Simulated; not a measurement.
# BP (F-43m): free strain along [111] against strain, fitted and tested on a withheld row

System: BP (F-43m), 1 B and 1 P in the cell. From the study “BP (F-43m) under biaxial strain in the (111) plane”.

Method: DFT LDA, scalar-relativistic, plane waves, PAW; PAW set soft_1. Settings shared by all rows: cutoff 420 eV. The PAW files were made for PBE; the program adapts parts of them to the functional of the run, but their partial waves stay those of PBE, an approximation that was not tested in this session. Only the zone centre was solved, so an instability at another wavevector cannot show here.

Stress is positive in compression; energies are extrapolated to zero smearing, and E0 is that at rest; the axis is the normal of the plane; the edges not held and the atoms are relaxed in each cell.

Computed values, one withheld:

```
strain (%)  free strain along [111] (%)
        -4                        0.940
        -3                        0.688
        -2                        0.448
        -1                        0.219
         0                        0.000
         1                            ?
         2                       -0.404
         3                       -0.591
         4                       -0.770
```

Q: Choose a law, fit it, and give the withheld free strain along [111] (strain = 1 %).

**Law.** A free edge answers a strain in proportion at first, so a cubic holds the ratio and its change. In symbols, y = c0 + c1 x + c2 x² + c3 x³, both in %, with free strain along [111] in %.

**Fit.** Least squares on 8 rows gives c0 = 7.2364e-4, c1 = -0.21266, c2 = 0.0052795 and c3 = -6.6942e-5.

```
strain (%)  computed      fit  computed − fit
        -4     0.940   0.9401         -0.0001
        -3     0.688   0.6880          0.0000
        -2     0.448   0.4477          0.0003
        -1     0.219   0.2187          0.0003
         0     0.000   0.0007         -0.0007
         2    -0.404  -0.4040          0.0000
         3    -0.591  -0.5915          0.0005
         4    -0.770  -0.7697         -0.0003
```

At zero strain the ratio is −c1 = 0.213, the biaxial relaxation ratio of this plane.

**Prediction.** At strain = 1 % the law predicts -0.2067 %. The computed value is -0.206 %, within one unit of its last digit of the prediction. The row lies between fitted rows, so this is an interpolation. The miss is of the size of the rounding of the printed values.

Measured cost of this study's runs, whether or not they are used above (LDA, BP, 2 atoms, cutoff 420 eV), all on 4 threads of Arm Neoverse N1, shared host:

| run | k-mesh | runs | wall time |
| --- | --- | --- | --- |
| cell relaxation | 10×10×10 | 1 | 3.3 s |
| cell relaxation | 12×12×12 | 9 | 3.5 to 11 s each |
| DFPT phonons | 12×12×12 | 9 | 17 to 24 s each |

[Logs are printed without paths, hosts, clocks, repeated set-up lines and the standing remarks that a program may print on its own settings, such as how far it seeks lower states.]

[Hosts, paths, dates, database ids (printed as entryN), source tags and the programs' standing remarks are cut or masked in the printed files.]
